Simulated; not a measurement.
# CrAgS2: which magnetic order is lowest

A self-consistent run ends on one state, which hangs on the start. Several orders of CrAgS2 are therefore started and their energies compared.

Calculated with an electronic-structure code; PBEsol with U = 3.5 eV on Cr d; plane-wave spin-polarised DFT, collinear, default PAW files, self-consistent single point.

Experimental background.

For AgCrS2, monoclinic (polycrystalline, solid state reaction, 1.5 K), “Magneto-elastic coupling and unconventional magnetic ordering in triangular multiferroic AgCrS2” (2010, arxiv:1009.2616) gives, by neutron powder diffraction, magnetic refinement: moment (ordered Cr3+ moment) 2.66 ± 0.02 μB.

Report form: the programs' logs are mostly left out.

**1. Set-up**

The structure is monoclinic, space group Cm (No. 8). Conventional cell: a = 13.872 Å, b = 3.543 Å, c = 6.040 Å, α = 90.00°, β = 98.08°, γ = 90.00°. Nearest to Cr lie 6 S at 2.39 to 2.44 Å. Nearest to Cr lie 6 S at 2.38 to 2.44 Å. Ag has 4 S at 2.43 to 2.73 Å nearest. Nearest to Ag lie 4 S at 2.44 to 2.74 Å. Nearest to S lie 3 Cr at 2.38 to 2.39 Å and 1 Ag at 2.43 Å. Nearest to S lie 3 Cr at 2.40 Å and 1 Ag at 2.44 Å. Farther neighbours and most contacts between anions are not listed.

**2. Run 1 (ferro ++++)**

A self-consistent run from these starting moments shows which magnetic state they lead to.

All moments start parallel, the simplest order.

Contents of input.yaml:

```yaml
crystal:
  lattice:
    - [8.5335114523, -1.7714530717, 0.0]
    - [8.5335114523, 1.7714530717, 0.0]
    - [-7.1720310159, 0.0, 9.7215998803]
  atoms:
    - { symbol: Cr, position: [0.000296, 0.000296, 0.504292], spin: 3.0 }
    - { symbol: Cr, position: [0.49886, 0.49886, 0.246246], spin: 3.0 }
    - { symbol: Cr, position: [0.000332, 0.000332, 0.004251], spin: 3.0 }
    - { symbol: Cr, position: [0.4989115, 0.4989115, 0.746292], spin: 3.0 }
    - { symbol: Ag, position: [0.771335, 0.771335, 0.807032] }
    - { symbol: Ag, position: [0.2667965, 0.2667965, 0.558766] }
    - { symbol: Ag, position: [0.771316, 0.771316, 0.307041] }
    - { symbol: Ag, position: [0.2668395, 0.2668395, 0.058764] }
    - { symbol: S, position: [0.5942745, 0.5942745, 0.661497] }
    - { symbol: S, position: [0.088895, 0.088895, 0.407486] }
    - { symbol: S, position: [0.5942575, 0.5942575, 0.161485] }
    - { symbol: S, position: [0.088957, 0.088957, 0.907543] }
    - { symbol: S, position: [0.4044665, 0.4044665, 0.837653] }
    - { symbol: S, position: [0.898631, 0.898631, 0.58375] }
    - { symbol: S, position: [0.4044255, 0.4044255, 0.337664] }
    - { symbol: S, position: [0.898575, 0.898575, 0.083638] }
magnetization:
  spin_polarized: true
kpoints:
  mp_grid: { grid: [10, 10, 4] }
hamiltonian:
  xc: pbesol
  hubbard: { sites: [{ species: Cr, l: d, u_eff: 3.5 }] }
scf:
  occupations: { method: fermi_dirac, width: 0.02 }
checkpoint:
  write: ground.run
  compress: false
  write_wavefunctions: false
  write_every: 100000
```

Launch:

```sh
$ dft run input.yaml --threads 32 --pin off --max-ram 143360MiB --backend cuda --events-out ev --progress --plain --runs-dir out
```

Wall time 11 s (1 × NVIDIA GB200 with 32 threads of Arm Neoverse V2, shared host); peak memory 2.4 GiB.

Site moment by atom:

```tsv
atom	site moment (μB)
Cr1	2.93
Cr2	2.93
Cr3	2.93
Cr4	2.92
Ag5	-0.02
Ag6	-0.02
Ag7	-0.02
Ag8	-0.02
S9	-0.15
S10	-0.17
S11	-0.15
S12	-0.17
S13	-0.12
S14	-0.11
S15	-0.12
S16	-0.11
```

The run ends ferromagnetic, with moments up to 2.93 μB.

**3. Run 2 (antiferro ++−−)**

Opposed moments come next; the k mesh has the same density, so that energies compare.

The shells start from the occupation matrices of the lowest run so far, in the hope that the orders share one orbital state.

Contents of input.yaml:

```yaml
crystal:
  lattice:
    - [8.5335114523, -1.7714530717, 0.0]
    - [8.5335114523, 1.7714530717, 0.0]
    - [-7.1720310159, 0.0, 9.7215998803]
  atoms:
    - { symbol: Cr, position: [0.000296, 0.000296, 0.504292], spin: 3.0 }
    - { symbol: Cr, position: [0.49886, 0.49886, 0.246246], spin: 3.0 }
    - { symbol: Cr, position: [0.000332, 0.000332, 0.004251], spin: -3.0 }
    - { symbol: Cr, position: [0.4989115, 0.4989115, 0.746292], spin: -3.0 }
    - { symbol: Ag, position: [0.771335, 0.771335, 0.807032] }
    - { symbol: Ag, position: [0.2667965, 0.2667965, 0.558766] }
    - { symbol: Ag, position: [0.771316, 0.771316, 0.307041] }
    - { symbol: Ag, position: [0.2668395, 0.2668395, 0.058764] }
    - { symbol: S, position: [0.5942745, 0.5942745, 0.661497] }
    - { symbol: S, position: [0.088895, 0.088895, 0.407486] }
    - { symbol: S, position: [0.5942575, 0.5942575, 0.161485] }
    - { symbol: S, position: [0.088957, 0.088957, 0.907543] }
    - { symbol: S, position: [0.4044665, 0.4044665, 0.837653] }
    - { symbol: S, position: [0.898631, 0.898631, 0.58375] }
    - { symbol: S, position: [0.4044255, 0.4044255, 0.337664] }
    - { symbol: S, position: [0.898575, 0.898575, 0.083638] }
magnetization:
  spin_polarized: true
kpoints:
  mp_grid: { grid: [10, 10, 4] }
hamiltonian:
  xc: pbesol
  hubbard:
    occupation_matrices:
      a0_more:
        matrix:
          - [0.928, 0.0839, 0.0, 0.1244, 0.0]
          - [0.0839, 0.863, 0.0, -0.1832, 0.0]
          - [0.0, 0.0, 0.5886, 0.0, 0.1488]
          - [0.1244, -0.1832, 0.0, 0.7132, 0.0]
          - [0.0, 0.0, 0.1488, 0.0, 0.9293]
      a0_less:
        matrix:
          - [0.0861, -0.0329, 0.0, -0.0498, 0.0]
          - [-0.0329, 0.1143, 0.0, 0.079, 0.0]
          - [0.0, 0.0, 0.2325, 0.0, -0.058]
          - [-0.0498, 0.079, 0.0, 0.1795, 0.0]
          - [0.0, 0.0, -0.058, 0.0, 0.0862]
      a1_more:
        matrix:
          - [0.9242, 0.0839, 0.0, 0.1293, 0.0]
          - [0.0839, 0.8697, 0.0, -0.1787, 0.0]
          - [0.0, 0.0, 0.5838, 0.0, 0.1455]
          - [0.1293, -0.1787, 0.0, 0.7107, 0.0]
          - [0.0, 0.0, 0.1455, 0.0, 0.9324]
      a1_less:
        matrix:
          - [0.0868, -0.0331, 0.0, -0.0522, 0.0]
          - [-0.0331, 0.112, 0.0, 0.0787, 0.0]
          - [0.0, 0.0, 0.2331, 0.0, -0.0564]
          - [-0.0522, 0.0787, 0.0, 0.1807, 0.0]
          - [0.0, 0.0, -0.0564, 0.0, 0.0858]
      a2_more:
        matrix:
          - [0.928, 0.0839, 0.0, 0.1245, 0.0]
          - [0.0839, 0.8632, 0.0, -0.1831, 0.0]
          - [0.0, 0.0, 0.5884, 0.0, 0.1487]
          - [0.1245, -0.1831, 0.0, 0.7131, 0.0]
          - [0.0, 0.0, 0.1487, 0.0, 0.9294]
      a2_less:
        matrix:
          - [0.0861, -0.0329, 0.0, -0.0499, 0.0]
          - [-0.0329, 0.1142, 0.0, 0.079, 0.0]
          - [0.0, 0.0, 0.2326, 0.0, -0.058]
          - [-0.0499, 0.079, 0.0, 0.1795, 0.0]
          - [0.0, 0.0, -0.058, 0.0, 0.0861]
      a3_more:
        matrix:
          - [0.9242, 0.0839, 0.0, 0.1293, 0.0]
          - [0.0839, 0.8697, 0.0, -0.1788, 0.0]
          - [0.0, 0.0, 0.5839, 0.0, 0.1456]
          - [0.1293, -0.1788, 0.0, 0.7106, 0.0]
          - [0.0, 0.0, 0.1456, 0.0, 0.9323]
      a3_less:
        matrix:
          - [0.0868, -0.0332, 0.0, -0.0522, 0.0]
          - [-0.0332, 0.112, 0.0, 0.0787, 0.0]
          - [0.0, 0.0, 0.2332, 0.0, -0.0564]
          - [-0.0522, 0.0787, 0.0, 0.1808, 0.0]
          - [0.0, 0.0, -0.0564, 0.0, 0.0859]
    sites:
      - { site: 0, l: d, u_eff: 3.5, starting_ns: [{ spin: up, occupation_matrix: a0_more }, { spin: down, occupation_matrix: a0_less }] }
      - { site: 1, l: d, u_eff: 3.5, starting_ns: [{ spin: up, occupation_matrix: a1_more }, { spin: down, occupation_matrix: a1_less }] }
      - { site: 2, l: d, u_eff: 3.5, starting_ns: [{ spin: up, occupation_matrix: a2_less }, { spin: down, occupation_matrix: a2_more }] }
      - { site: 3, l: d, u_eff: 3.5, starting_ns: [{ spin: up, occupation_matrix: a3_less }, { spin: down, occupation_matrix: a3_more }] }
scf:
  occupations: { method: fermi_dirac, width: 0.02 }
  lower_state_search: "off"
checkpoint:
  write: ground.run
  compress: false
  write_wavefunctions: false
  write_every: 100000
```

Wall time 7.3 s (1 × NVIDIA GB200 with 32 threads); peak memory 2.3 GiB.

Site moment by atom:

```tsv
atom	site moment (μB)
Cr1	2.90
Cr2	2.90
Cr3	-2.90
Cr4	-2.90
Ag5	0.00
Ag6	-0.01
Ag7	0.00
Ag8	0.01
S9	-0.05
S10	-0.17
S11	0.05
S12	0.17
S13	0.12
S14	0.04
S15	-0.12
S16	-0.04
```

The run ends antiferromagnetic, with moments up to 2.90 μB, 0.506 meV an atom above the first run in free energy.

**4. Start 3: antiferro +−−+**

To compare like with like, the orbital state of the lowest run so far is carried over.

input.yaml, as its differences from that of step 3:

```diff
@@ -7,5 +7,5 @@
     - { symbol: Cr, position: [0.000296, 0.000296, 0.504292], spin: 3.0 }
-    - { symbol: Cr, position: [0.49886, 0.49886, 0.246246], spin: 3.0 }
+    - { symbol: Cr, position: [0.49886, 0.49886, 0.246246], spin: -3.0 }
     - { symbol: Cr, position: [0.000332, 0.000332, 0.004251], spin: -3.0 }
-    - { symbol: Cr, position: [0.4989115, 0.4989115, 0.746292], spin: -3.0 }
+    - { symbol: Cr, position: [0.4989115, 0.4989115, 0.746292], spin: 3.0 }
     - { symbol: Ag, position: [0.771335, 0.771335, 0.807032] }
@@ -88,5 +88,5 @@
       - { site: 0, l: d, u_eff: 3.5, starting_ns: [{ spin: up, occupation_matrix: a0_more }, { spin: down, occupation_matrix: a0_less }] }
-      - { site: 1, l: d, u_eff: 3.5, starting_ns: [{ spin: up, occupation_matrix: a1_more }, { spin: down, occupation_matrix: a1_less }] }
+      - { site: 1, l: d, u_eff: 3.5, starting_ns: [{ spin: up, occupation_matrix: a1_less }, { spin: down, occupation_matrix: a1_more }] }
       - { site: 2, l: d, u_eff: 3.5, starting_ns: [{ spin: up, occupation_matrix: a2_less }, { spin: down, occupation_matrix: a2_more }] }
-      - { site: 3, l: d, u_eff: 3.5, starting_ns: [{ spin: up, occupation_matrix: a3_less }, { spin: down, occupation_matrix: a3_more }] }
+      - { site: 3, l: d, u_eff: 3.5, starting_ns: [{ spin: up, occupation_matrix: a3_more }, { spin: down, occupation_matrix: a3_less }] }
 scf:
```

It took 8.4 s on 1 × NVIDIA GB200 with 32 threads; peak memory 2.3 GiB.

Site moment by atom:

```tsv
atom	site moment (μB)
Cr1	2.91
Cr2	-2.91
Cr3	-2.91
Cr4	2.91
Ag5	-0.01
Ag6	0.00
Ag7	0.01
Ag8	0.00
S9	-0.15
S10	0.05
S11	0.15
S12	-0.05
S13	0.04
S14	-0.11
S15	-0.04
S16	0.11
```

The run ends antiferromagnetic, with moments up to 2.91 μB, 5.07 meV an atom above the first run in free energy.

**5. Start 4: antiferro q=(0,0,1/2) +−+−+−+−**

Wavevectors q are in fractions of the reciprocal vectors of the first cell as typed.

To compare like with like, the orbital state of the lowest run so far is carried over.

This order needs a doubled cell of 32 atoms.

Contents of input.yaml:

```yaml
crystal:
  lattice:
    - [8.5335114523, -1.7714530717, 0.0]
    - [8.5335114523, 1.7714530717, 0.0]
    - [-14.3440620318, 0.0, 19.4431997606]
  atoms:
    - { symbol: Cr, position: [0.000296, 0.000296, 0.252146], spin: 3.0 }
    - { symbol: Cr, position: [0.000296, 0.000296, 0.752146], spin: -3.0 }
    - { symbol: Cr, position: [0.49886, 0.49886, 0.123123], spin: 3.0 }
    - { symbol: Cr, position: [0.49886, 0.49886, 0.623123], spin: -3.0 }
    - { symbol: Cr, position: [0.000332, 0.000332, 0.0021255], spin: 3.0 }
    - { symbol: Cr, position: [0.000332, 0.000332, 0.5021255], spin: -3.0 }
    - { symbol: Cr, position: [0.4989115, 0.4989115, 0.373146], spin: 3.0 }
    - { symbol: Cr, position: [0.4989115, 0.4989115, 0.873146], spin: -3.0 }
[... 20 atom lines left out ...]
    - { symbol: S, position: [0.4044255, 0.4044255, 0.168832] }
    - { symbol: S, position: [0.4044255, 0.4044255, 0.668832] }
    - { symbol: S, position: [0.898575, 0.898575, 0.041819] }
    - { symbol: S, position: [0.898575, 0.898575, 0.541819] }
magnetization:
  spin_polarized: true
kpoints:
  mp_grid: { grid: [10, 10, 2] }
hamiltonian:
  xc: pbesol
  hubbard:
    occupation_matrices:
      a0_more:
        matrix:
          - [0.928, 0.0839, 0.0, 0.1244, 0.0]
          - [0.0839, 0.863, 0.0, -0.1832, 0.0]
          - [0.0, 0.0, 0.5886, 0.0, 0.1488]
          - [0.1244, -0.1832, 0.0, 0.7132, 0.0]
          - [0.0, 0.0, 0.1488, 0.0, 0.9293]
      a0_less:
        matrix:
          - [0.0861, -0.0329, 0.0, -0.0498, 0.0]
          - [-0.0329, 0.1143, 0.0, 0.079, 0.0]
          - [0.0, 0.0, 0.2325, 0.0, -0.058]
          - [-0.0498, 0.079, 0.0, 0.1795, 0.0]
          - [0.0, 0.0, -0.058, 0.0, 0.0862]
      a1_more:
        matrix:
          - [0.9242, 0.0839, 0.0, 0.1293, 0.0]
          - [0.0839, 0.8697, 0.0, -0.1787, 0.0]
          - [0.0, 0.0, 0.5838, 0.0, 0.1455]
          - [0.1293, -0.1787, 0.0, 0.7107, 0.0]
          - [0.0, 0.0, 0.1455, 0.0, 0.9324]
      a1_less:
        matrix:
          - [0.0868, -0.0331, 0.0, -0.0522, 0.0]
          - [-0.0331, 0.112, 0.0, 0.0787, 0.0]
          - [0.0, 0.0, 0.2331, 0.0, -0.0564]
          - [-0.0522, 0.0787, 0.0, 0.1807, 0.0]
          - [0.0, 0.0, -0.0564, 0.0, 0.0858]
      a2_more:
        matrix:
          - [0.928, 0.0839, 0.0, 0.1245, 0.0]
          - [0.0839, 0.8632, 0.0, -0.1831, 0.0]
          - [0.0, 0.0, 0.5884, 0.0, 0.1487]
          - [0.1245, -0.1831, 0.0, 0.7131, 0.0]
          - [0.0, 0.0, 0.1487, 0.0, 0.9294]
      a2_less:
        matrix:
          - [0.0861, -0.0329, 0.0, -0.0499, 0.0]
          - [-0.0329, 0.1142, 0.0, 0.079, 0.0]
          - [0.0, 0.0, 0.2326, 0.0, -0.058]
          - [-0.0499, 0.079, 0.0, 0.1795, 0.0]
          - [0.0, 0.0, -0.058, 0.0, 0.0861]
      a3_more:
        matrix:
          - [0.9242, 0.0839, 0.0, 0.1293, 0.0]
          - [0.0839, 0.8697, 0.0, -0.1788, 0.0]
          - [0.0, 0.0, 0.5839, 0.0, 0.1456]
          - [0.1293, -0.1788, 0.0, 0.7106, 0.0]
          - [0.0, 0.0, 0.1456, 0.0, 0.9323]
      a3_less:
        matrix:
          - [0.0868, -0.0332, 0.0, -0.0522, 0.0]
          - [-0.0332, 0.112, 0.0, 0.0787, 0.0]
          - [0.0, 0.0, 0.2332, 0.0, -0.0564]
          - [-0.0522, 0.0787, 0.0, 0.1808, 0.0]
          - [0.0, 0.0, -0.0564, 0.0, 0.0859]
    sites:
      - { site: 0, l: d, u_eff: 3.5, starting_ns: [{ spin: up, occupation_matrix: a0_more }, { spin: down, occupation_matrix: a0_less }] }
      - { site: 1, l: d, u_eff: 3.5, starting_ns: [{ spin: up, occupation_matrix: a0_less }, { spin: down, occupation_matrix: a0_more }] }
      - { site: 2, l: d, u_eff: 3.5, starting_ns: [{ spin: up, occupation_matrix: a1_more }, { spin: down, occupation_matrix: a1_less }] }
      - { site: 3, l: d, u_eff: 3.5, starting_ns: [{ spin: up, occupation_matrix: a1_less }, { spin: down, occupation_matrix: a1_more }] }
      - { site: 4, l: d, u_eff: 3.5, starting_ns: [{ spin: up, occupation_matrix: a2_more }, { spin: down, occupation_matrix: a2_less }] }
      - { site: 5, l: d, u_eff: 3.5, starting_ns: [{ spin: up, occupation_matrix: a2_less }, { spin: down, occupation_matrix: a2_more }] }
      - { site: 6, l: d, u_eff: 3.5, starting_ns: [{ spin: up, occupation_matrix: a3_more }, { spin: down, occupation_matrix: a3_less }] }
      - { site: 7, l: d, u_eff: 3.5, starting_ns: [{ spin: up, occupation_matrix: a3_less }, { spin: down, occupation_matrix: a3_more }] }
scf:
  occupations: { method: fermi_dirac, width: 0.02 }
  lower_state_search: "off"
checkpoint:
  write: ground.run
  compress: false
  write_wavefunctions: false
  write_every: 100000
```

It took 15 s on 1 × NVIDIA GB200 with 32 threads; peak memory 4 GiB; 4.5 min of CPU time.

The run ends antiferromagnetic, with moments up to 2.93 μB, 2.54 meV an atom above the first run in free energy.

(Continued in part 2 of 2.)

[Logs and program files are shortened in this print: banners, set-up blocks, solver, clock and traceback lines can be left out without a mark of their own.]

[Logs are printed without paths, hosts, clocks, repeated set-up lines and the standing remarks that a program may print on its own settings, such as how far it seeks lower states.]

[Hosts, paths, dates, database ids (printed as entryN), source tags and the programs' standing remarks are cut or masked in the printed files.]

[Where a cell is said to come from a database of computed structures, the database is the Materials Project.]
